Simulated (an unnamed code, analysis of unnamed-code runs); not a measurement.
# Ge_Si in SiO2 (P3_121), charge 0

Wanted: the geometry of Ge_Si at charge 0 in SiO2 (P3_121), and the states that it brings. We take a cell of 72 host atoms with 1 Si taken out and 1 Ge put in.

Method: plane-wave PAW DFT, PBE; relaxation and single points of a defect supercell, in the unnamed code.

### 1. The starting structure

The cell holds 72 atoms: 23 Si, 48 O and 1 Ge. Cell: a = 10.042 Å, b = 10.042 Å, c = 11.019 Å, α = 90.0°, β = 90.0°, γ = 120.0°. It derives from SiO2 (space group P3_121). Nearest the centre at fractional (0.262, 0.262, 0.500): Ge10 at 0.00 Å, O14 at 1.63 Å, O9 at 1.63 Å, O4 at 1.63 Å, O16 at 1.63 Å, Si12 at 3.12 Å, Si30 at 3.12 Å, Si2 at 3.12 Å.

Screening for the image-charge correction: ε∞ = (2.49, 2.49, 2.52), ε0 = (4.64, 4.64, 4.86), computed on the host (DFPT, PBEsol, on the r2SCAN cell), and a cell off the functional's own equilibrium shifts the ionic part.

The cell's shortest repeat is 10.0 Å.

### 2. Geometry, PBE

Random displacements of about 0.05 Å break the site symmetry at the start, so that the relaxation can reach a distorted minimum if there is one. Forces are taken at the zone centre alone.

File q0.relax_smeared/input.yaml:

```yaml
crystal:
  lattice:
    - [10.04161212, 0.0, 0.0]
    - [-5.02080606, 8.69629119, 0.0]
    - [0.0, 0.0, 11.01850023]
  atoms:
    - { symbol: Si, position: [0.26176461, 0.26176461, 0.0] }
    - { symbol: Si, position: [0.0, 0.23823539, 0.33333333] }
    - { symbol: Si, position: [0.23823539, 0.0, 0.16666667] }
    - { symbol: O, position: [0.1279374, 0.20722399, 0.39723509] }
    - { symbol: O, position: [0.29277601, 0.42071341, 0.06390176] }
    - { symbol: O, position: [0.07928659, 0.3720626, 0.23056842] }
    - { symbol: O, position: [0.20722399, 0.1279374, 0.10276491] }
    - { symbol: O, position: [0.3720626, 0.07928659, 0.26943158] }
    - { symbol: O, position: [0.42071341, 0.29277601, 0.43609824] }
    - { symbol: Ge, position: [0.26176461, 0.26176461, 0.5] }
    - { symbol: Si, position: [0.0, 0.23823539, 0.83333333] }
    - { symbol: Si, position: [0.23823539, 0.0, 0.66666667] }
    - { symbol: O, position: [0.1279374, 0.20722399, 0.89723509] }
    - { symbol: O, position: [0.29277601, 0.42071341, 0.56390176] }
    - { symbol: O, position: [0.07928659, 0.3720626, 0.73056842] }
    - { symbol: O, position: [0.20722399, 0.1279374, 0.60276491] }
    - { symbol: O, position: [0.3720626, 0.07928659, 0.76943158] }
    - { symbol: O, position: [0.42071341, 0.29277601, 0.93609824] }
    - { symbol: Si, position: [0.26176461, 0.76176461, 0.0] }
    - { symbol: Si, position: [0.0, 0.73823539, 0.33333333] }
    - { symbol: Si, position: [0.23823539, 0.5, 0.16666667] }
    - { symbol: O, position: [0.1279374, 0.70722399, 0.39723509] }
    - { symbol: O, position: [0.29277601, 0.92071341, 0.06390176] }
    - { symbol: O, position: [0.07928659, 0.8720626, 0.23056842] }
    - { symbol: O, position: [0.20722399, 0.6279374, 0.10276491] }
    - { symbol: O, position: [0.3720626, 0.57928659, 0.26943158] }
    - { symbol: O, position: [0.42071341, 0.79277601, 0.43609824] }
    - { symbol: Si, position: [0.26176461, 0.76176461, 0.5] }
    - { symbol: Si, position: [0.0, 0.73823539, 0.83333333] }
    - { symbol: Si, position: [0.23823539, 0.5, 0.66666667] }
    - { symbol: O, position: [0.1279374, 0.70722399, 0.89723509] }
    - { symbol: O, position: [0.29277601, 0.92071341, 0.56390176] }
    - { symbol: O, position: [0.07928659, 0.8720626, 0.73056842] }
    - { symbol: O, position: [0.20722399, 0.6279374, 0.60276491] }
    - { symbol: O, position: [0.3720626, 0.57928659, 0.76943158] }
    - { symbol: O, position: [0.42071341, 0.79277601, 0.93609824] }
    - { symbol: Si, position: [0.76176461, 0.26176461, 0.0] }
    - { symbol: Si, position: [0.5, 0.23823539, 0.33333333] }
    - { symbol: Si, position: [0.73823539, 0.0, 0.16666667] }
    - { symbol: O, position: [0.6279374, 0.20722399, 0.39723509] }
    - { symbol: O, position: [0.79277601, 0.42071341, 0.06390176] }
    - { symbol: O, position: [0.57928659, 0.3720626, 0.23056842] }
    - { symbol: O, position: [0.70722399, 0.1279374, 0.10276491] }
    - { symbol: O, position: [0.8720626, 0.07928659, 0.26943158] }
    - { symbol: O, position: [0.92071341, 0.29277601, 0.43609824] }
    - { symbol: Si, position: [0.76176461, 0.26176461, 0.5] }
    - { symbol: Si, position: [0.5, 0.23823539, 0.83333333] }
    - { symbol: Si, position: [0.73823539, 0.0, 0.66666667] }
    - { symbol: O, position: [0.6279374, 0.20722399, 0.89723509] }
    - { symbol: O, position: [0.79277601, 0.42071341, 0.56390176] }
    - { symbol: O, position: [0.57928659, 0.3720626, 0.73056842] }
    - { symbol: O, position: [0.70722399, 0.1279374, 0.60276491] }
    - { symbol: O, position: [0.8720626, 0.07928659, 0.76943158] }
    - { symbol: O, position: [0.92071341, 0.29277601, 0.93609824] }
    - { symbol: Si, position: [0.76176461, 0.76176461, 0.0] }
    - { symbol: Si, position: [0.5, 0.73823539, 0.33333333] }
    - { symbol: Si, position: [0.73823539, 0.5, 0.16666667] }
    - { symbol: O, position: [0.6279374, 0.70722399, 0.39723509] }
    - { symbol: O, position: [0.79277601, 0.92071341, 0.06390176] }
    - { symbol: O, position: [0.57928659, 0.8720626, 0.23056842] }
    - { symbol: O, position: [0.70722399, 0.6279374, 0.10276491] }
    - { symbol: O, position: [0.8720626, 0.57928659, 0.26943158] }
    - { symbol: O, position: [0.92071341, 0.79277601, 0.43609824] }
    - { symbol: Si, position: [0.76176461, 0.76176461, 0.5] }
    - { symbol: Si, position: [0.5, 0.73823539, 0.83333333] }
    - { symbol: Si, position: [0.73823539, 0.5, 0.66666667] }
    - { symbol: O, position: [0.6279374, 0.70722399, 0.89723509] }
    - { symbol: O, position: [0.79277601, 0.92071341, 0.56390176] }
    - { symbol: O, position: [0.57928659, 0.8720626, 0.73056842] }
    - { symbol: O, position: [0.70722399, 0.6279374, 0.60276491] }
    - { symbol: O, position: [0.8720626, 0.57928659, 0.76943158] }
    - { symbol: O, position: [0.92071341, 0.79277601, 0.93609824] }
  host:
    repeats: [2, 2, 2]
    atoms:
      - { symbol: Si, position: [0.52352922, 0.52352922, 0.0] }
      - { symbol: Si, position: [0.0, 0.47647078, 0.66666667] }
      # ... 7 more atoms of the perfect host
basis:
  ecutwfc: 420
  xc_grid: 2
hamiltonian:
  xc: pbe
  pseudopotentials: { kind: paw, paw: { folder: soft_1 } }
kpoints:
  mp_grid: { grid: [1, 1, 1] }
scf:
  occupations: { method: fermi_dirac, width: 0.01 }
  max_iter: 80
output:
  forces: true
  charged_corrections:
    epsilon: [2.49, 2.49, 2.52]
    static_epsilon: [4.64, 4.64, 4.86]
    defect_position: [0.261765, 0.261765, 0.5]
relax:
  f_tol: 0.01
  max_steps: 80
  random_displacement: { amplitude: 0.05, seed: 8218 }
checkpoint:
  write: "../q0.relax_smeared.run"
  compress: false
  write_wavefunctions: true
  write_every: 100000
```

Command:

```
$ dft run input.yaml --threads 4 --pin off --max-ram 7536MiB --backend cpu --events-out ev --progress --plain --runs-dir out
```

Numbers of over 12 decimals in the logs are rounded to 6 here.

The program printed:

```text
[... repeated set-up lines and file paths are left out, and long positions are rounded to six places ...]
Engine: dft, aarch64-unknown-linux-gnu
Pseudopotentials: kind: paw
Pseudopotential: Si, paw, valence charge 4, recommended cutoff 420 eV (normal), soft_1/Si.paw
Pseudopotential: O, paw, valence charge 6, recommended cutoff 420 eV (normal), soft_1/O.paw
Pseudopotential: Ge, paw, valence charge 14, recommended cutoff 420 eV (normal), soft_1/Ge.paw
Functional definition: PBE
  parameter kappa = 0.804
  parameter beta = 0.066725
  exchange = pbe_x(kappa = kappa, mu = beta*pi^2/3)
  correlation = pbe_c(beta = beta)
Crystal: 72 atoms, lattice volume = 962.188 Å³
Basis set: ecut = 420 eV, 18793 PW (Γ), exchange–correlation on 144×144×150 points (8 copies of the dense FFT grid, shifted against one another)
Bands: 269, of which v1, the nominal top of the filled ones, is band 197 counted from 1 (196 counted from 0)
Symmetry: 1 space group operations
k-points: 1
Non-local potential: Si, projectors of the file, l = 0: 2, l = 1: 2, l = 2: 1
Non-local potential: O, projectors of the file, l = 0: 2, l = 1: 2, l = 2: 1
Non-local potential: Ge, projectors of the file, l = 0: 2, l = 1: 2, l = 2: 3, l = 3: 1
PAW form: soft (Blöchl's): semilocal exchange-correlation on the pseudo side does not see the compensation charge
PAW one-centre angular grid: Si, 110 points (default); XC on 64 Gauss nodes
PAW one-centre angular grid: O, 110 points (default); XC on 64 Gauss nodes
PAW one-centre angular grid: Ge, 590 points (default); XC on 64 Gauss nodes
Initial density: superposition of atomic densities (chi_scale 0.1, normalization cell, long waves kept (reshape's long-wave potential 0.31 eV rms))
Initial wavefunctions: pseudopotential atomic-orbital guess
Functional: x = pbe(κ = 0.804, μ = 0.219515), c = pbe(β = 0.066725)
SCF iter   1: F=—  HF=-46270.362024 eV  |F-HF|=—  |Δ(HF+E_count)|=         —  Δρ=1.29e-1  dr2=1.45e2  ethr=3.10e-3  ⟨swp⟩=6.0  Hψ=1196  notcnv=0  defer=29
preconditioner: auto → Resta (q_TF=auto, 2.351 Å⁻¹)  ε∞=2.7  [insulator: Δε(μ)=6.530 eV  Ē_g=17.766 eV  σ=0.010 eV  W_gap=1.00  n_scr=212 (ndim 8)  ℏωp=23.5 eV  f_vac=0.017  D(μ)=0.00/eV (n_scr^D=0)  ε∞_Penn≈2.7]
SCF iter   2: F=—  HF=-46230.560665 eV  |F-HF|=—  |Δ(HF+E_count)|=    3.98e1  Δρ=4.34e-2  dr2=8.16e0  ethr=3.10e-3  ⟨swp⟩=3.0  Hψ=648  notcnv=0  defer=66
SCF iter   3: F=—  HF=-46229.725128 eV  |F-HF|=—  |Δ(HF+E_count)|=   8.36e-1  Δρ=2.12e-2  dr2=2.51e0  ethr=2.07e-3  ⟨swp⟩=2.0  Hψ=316  notcnv=0  defer=66
SCF iter   4: F=—  HF=-46229.773050 eV  |F-HF|=—  |Δ(HF+E_count)|=   4.79e-2  Δρ=2.34e-3  dr2=4.76e-2  ethr=6.38e-4  ⟨swp⟩=4.0  Hψ=412  notcnv=0  defer=66
SCF iter   5: F=—  HF=-46229.793709 eV  |F-HF|=—  |Δ(HF+E_count)|=   2.07e-2  Δρ=1.26e-3  dr2=1.17e-2  ethr=1.21e-5  ⟨swp⟩=3.0  Hψ=519  notcnv=0  defer=66
SCF iter   6: F=—  HF=-46229.802520 eV  |F-HF|=—  |Δ(HF+E_count)|=   8.81e-3  Δρ=3.85e-4  dr2=1.36e-3  ethr=2.97e-6  ⟨swp⟩=3.0  Hψ=410  notcnv=0  defer=66
SCF iter   7: F=—  HF=-46229.803261 eV  |F-HF|=—  |Δ(HF+E_count)|=   7.41e-4  Δρ=1.66e-4  dr2=2.32e-4  ethr=3.46e-7  ⟨swp⟩=3.0  Hψ=407  notcnv=0  defer=66
SCF iter   8: F=—  HF=-46229.803396 eV  |F-HF|=—  |Δ(HF+E_count)|=   1.35e-4  Δρ=4.14e-5  dr2=1.79e-5  ethr=5.90e-8  ⟨swp⟩=2.0  Hψ=400  notcnv=0  defer=66
SCF iter   9: F=-46229.803431 eV  HF=-46229.803431 eV  |F-HF|=8.41e-7  |Δ(HF+E_count)|=   3.49e-5  Δρ=1.85e-5  dr2=2.39e-6  ethr=6.35e-10  ⟨swp⟩=5.0  Hψ=998  notcnv=0
SCF 1 converged in 9 iterations: F = -46229.803431 eV  dr2 = 2.39e-6
  greatest PAW one-centre occupation: 0.999 electrons in one spin orbital (limit 2), on the Ge atom at site 9 (counted from 0), in its partial waves of l = 2
relax step   1: F+E_penalty+E_count = -46229.80343052 eV  Δ(F+E_penalty+E_count) = +0.000e0 eV  max|allowed force component| = 9.201e0 eV/Å  Δτ_max = 0.0000 Å  (9 SCF iters, dr2 threshold 2.50e-6 eV, accepted)
[... the SCF cycles and remarks between the steps are left out from here to the last step ...]
relax step   2: F+E_penalty+E_count = -46232.20097226 eV  Δ(F+E_penalty+E_count) = -2.398e0 eV  max|allowed force component| = 3.790e0 eV/Å  Δτ_max = 0.0872 Å  (6 SCF iters, dr2 threshold 1.00e-4 eV, accepted)
relax step   3: F+E_penalty+E_count = -46233.45977522 eV  Δ(F+E_penalty+E_count) = -1.259e0 eV  max|allowed force component| = 5.709e-1 eV/Å  Δτ_max = 0.2000 Å  (6 SCF iters, dr2 threshold 1.00e-4 eV, accepted)
relax step   4: F+E_penalty+E_count = -46233.52340551 eV  Δ(F+E_penalty+E_count) = -6.363e-2 eV  max|allowed force component| = 1.048e-1 eV/Å  Δτ_max = 0.0940 Å  (6 SCF iters, dr2 threshold 2.04e-5 eV, accepted)
relax step   5: F+E_penalty+E_count = -46233.52564603 eV  Δ(F+E_penalty+E_count) = -2.241e-3 eV  max|allowed force component| = 1.367e-2 eV/Å  Δτ_max = 0.0184 Å  (6 SCF iters, dr2 threshold 6.87e-7 eV, accepted)
SCF iter   1: F=—  HF=-46233.527009 eV  |F-HF|=—  |Δ(HF+E_count)|=         —  Δρ=5.15e-4  dr2=1.69e-3  ethr=4.35e-6  ⟨swp⟩=5.0  Hψ=644  notcnv=0  defer=65
SCF iter   2: F=—  HF=-46233.526594 eV  |F-HF|=—  |Δ(HF+E_count)|=   4.14e-4  Δρ=2.76e-4  dr2=4.95e-4  ethr=4.28e-7  ⟨swp⟩=2.0  Hψ=505  notcnv=0  defer=65
SCF iter   3: F=—  HF=-46233.526520 eV  |F-HF|=—  |Δ(HF+E_count)|=   7.38e-5  Δρ=8.83e-5  dr2=4.87e-5  ethr=1.26e-7  ⟨swp⟩=2.0  Hψ=400  notcnv=0  defer=65
SCF iter   4: F=—  HF=-46233.525782 eV  |F-HF|=—  |Δ(HF+E_count)|=   7.38e-4  Δρ=2.45e-5  dr2=2.84e-6  ethr=1.24e-8  ⟨swp⟩=2.0  Hψ=380  notcnv=0  defer=65
SCF iter   5: F=—  HF=-46233.525783 eV  |F-HF|=—  |Δ(HF+E_count)|=   1.27e-6  Δρ=7.58e-6  dr2=4.69e-7  ethr=7.20e-10  ⟨swp⟩=2.0  Hψ=382  notcnv=0  defer=65
SCF iter   6: F=-46233.525783 eV  HF=-46233.525783 eV  |F-HF|=2.91e-8  |Δ(HF+E_count)|=   2.79e-8  Δρ=3.43e-6  dr2=9.41e-8  ethr=2.54e-11  ⟨swp⟩=5.0  Hψ=974  notcnv=0
SCF 6 converged in 6 iterations: F = -46233.525783 eV  dr2 = 9.41e-8
relax step   6: F+E_penalty+E_count = -46233.52578329 eV  Δ(F+E_penalty+E_count) = -1.373e-4 eV  max|allowed force component| = 7.121e-3 eV/Å  Δτ_max = 0.0062 Å  (6 SCF iters, accepted)
NSCF: frozen V_eff on 1 k-points
the band table was solved once a step of the walk had ended and its energy, with any forces and stress, was formed, with the checks that follow a solve (1347 applications of the Hamiltonian). They found nothing against the state; [...]
SCF converged after 6 iterations
Free energy (F): -46233.525783 eV
Harris-Foulkes:  -46233.525783 eV  (|F-HF|=2.91e-8)
Internal energy: -46233.525783 eV  (E = F + TS)
E sigma→0 (E₀):  -46233.525783 eV
Fermi energy:    4.726598 eV
--- Per-component energies (eV) ---
  E_band       = -2010.748937
  E_kinetic    = 9347.655417
  E_local      = -27206.817985  (includes V_loc(G=0)·N_el)
  E_nonlocal   = 3238.136920
  E_hartree    = 10339.045504
  E_xc         = -4826.674757
  E_vxc        = -5576.391906  (∫ρ·V_xc dr)
  E_paw        = -21652.608461  (= ΣΔE_a)
  E_vpaw       = -2491.462622  (= ΣTr[D̂ρ^β])
  E_aug_tail   = 0.039973  (compensation charges beyond the density's cutoff)
  E_ewald      = -15472.302394
  E_smearing   = -0.000000  (= −TS)
  E_closure    = -0.000000  (closes the sum)
  Σ components = -46233.525783   (vs F -46233.525783, Δ=0.00e0)
--- Forces (eV/Å), atoms counted from 1 ---
  atom   1  Si    -0.00115501    -0.00190685     0.00278008
  atom   2  Si     0.00105169     0.00020857     0.00404616
  [... 1 atom left out ...]
  atom   4  O     -0.00016688     0.00008806    -0.00158302
  [... 3 atoms left out ...]
  atom   8  O      0.00012687    -0.00103745    -0.00368675
  atom   9  O      0.00155052    -0.00028483    -0.00067132
  atom  10  Ge    -0.00179354     0.00091164    -0.00177943
  [... 1 atom left out ...]
  atom  12  Si    -0.00054543     0.00302749    -0.00712065
  [... 1 atom left out ...]
  atom  14  O     -0.00078638    -0.00062334     0.00302747
  [... 1 atom left out ...]
  atom  16  O      0.00135734    -0.00145717     0.00435125
  [... 13 atoms left out ...]
  atom  30  Si     0.00300504    -0.00114987    -0.00516584
  [... 7 atoms left out ...]
  atom  38  Si    -0.00281769     0.00059899     0.00491697
  [... 34 atoms left out ...]
  max |Σ_I F_I| component: 7.85e-5 eV/Å
--- Band table (eV) ---
  k-point 0: bands = ["-21.3693", "-21.3524", "-21.3453", "-21.0999", [... 261 left out ...] "13.5839", "13.5918", "13.6518", "13.6526"]
--- Relaxed structure (6 steps of the walk, 6 accepted, 0 SCFs on fresh bases) ---
  F+E_penalty+E_count = -46233.52578329 eV   max|allowed force component| = 7.121e-3 eV/Å
  atoms:
    - { symbol: Si, position: [0.263923, 0.263227, -4.309798719426877e-5] }
    - { symbol: Si, position: [-5.372273586647103e-5, 0.235715, 0.330054] }
    [... 1 atom left out ...]
    - { symbol: O, position: [0.129245, 0.198012, 0.383041] }
    [... 3 atoms left out ...]
    - { symbol: O, position: [0.372257, 0.078750, 0.271710] }
    - { symbol: O, position: [0.441616, 0.296572, 0.442805] }
    - { symbol: Ge, position: [0.265855, 0.265209, 0.499966] }
    [... 1 atom left out ...]
    - { symbol: Si, position: [0.236397, -0.000684, 0.669892] }
    [... 1 atom left out ...]
    - { symbol: O, position: [0.297158, 0.440993, 0.557051] }
    [... 1 atom left out ...]
    - { symbol: O, position: [0.198709, 0.128635, 0.616906] }
    [... 13 atoms left out ...]
    - { symbol: Si, position: [0.236868, 0.506403, 0.667079] }
    [... 7 atoms left out ...]
    - { symbol: Si, position: [0.507010, 0.236191, 0.332835] }
    [... 34 atoms left out ...]
```

Elapsed: 29 s, on 4 threads of Arm Neoverse V2, shared host; peak memory 1.1 GiB; 1.8 min of CPU time.

Relaxation path:

```tsv
step	energy less that of the first step (eV)	largest force component (eV/Å)
1	0.0000	9.2007
2	-2.3975	3.7903
3	-3.6563	0.5709
4	-3.7200	0.1048
5	-3.7222	0.0137
6	-3.7224	0.0071
```

The atoms that moved most (Å, from the sites as typed, ahead of the random displacement, the mean shift of all atoms taken out):

```tsv
atom	dx	dy	dz	length
O14	-0.062	0.181	-0.075	0.205
O9	0.187	0.037	0.074	0.204
O16	-0.093	0.010	0.156	0.182
O4	0.055	-0.076	-0.156	0.182
O34	-0.068	0.088	0.070	0.131
O40	0.110	-0.015	-0.069	0.131
O32	-0.056	0.064	-0.036	0.093
O45	0.083	-0.016	0.036	0.092
```

The largest force component ends at 0.0071 eV/Å, within the tolerance of 0.01 eV/Å. The energy fell by 3.72 eV, counted from the randomly displaced start.

Neighbours of Ge10 at the end:

```tsv
atom	distance (Å)
O9	1.748
O14	1.748
O16	1.752
O4	1.753
Si2	3.151
Si12	3.152
Si38	3.170
Si30	3.170
```

[end of part 1 of 2]

[Logs are printed without paths, hosts, clocks, repeated set-up lines and the standing remarks that a program may print on its own settings, such as how far it seeks lower states.]

[Hosts, paths, dates, database ids (printed as entryN), source tags and the programs' standing remarks are cut or masked in the printed files.]

[A defect's name tells the site on which it was built; relaxed atoms can leave that site.]

[For some hosts the program warned that the k-mesh of the response run may be too coarse for force constants and the static dielectric constant; such warnings are not shown here.]
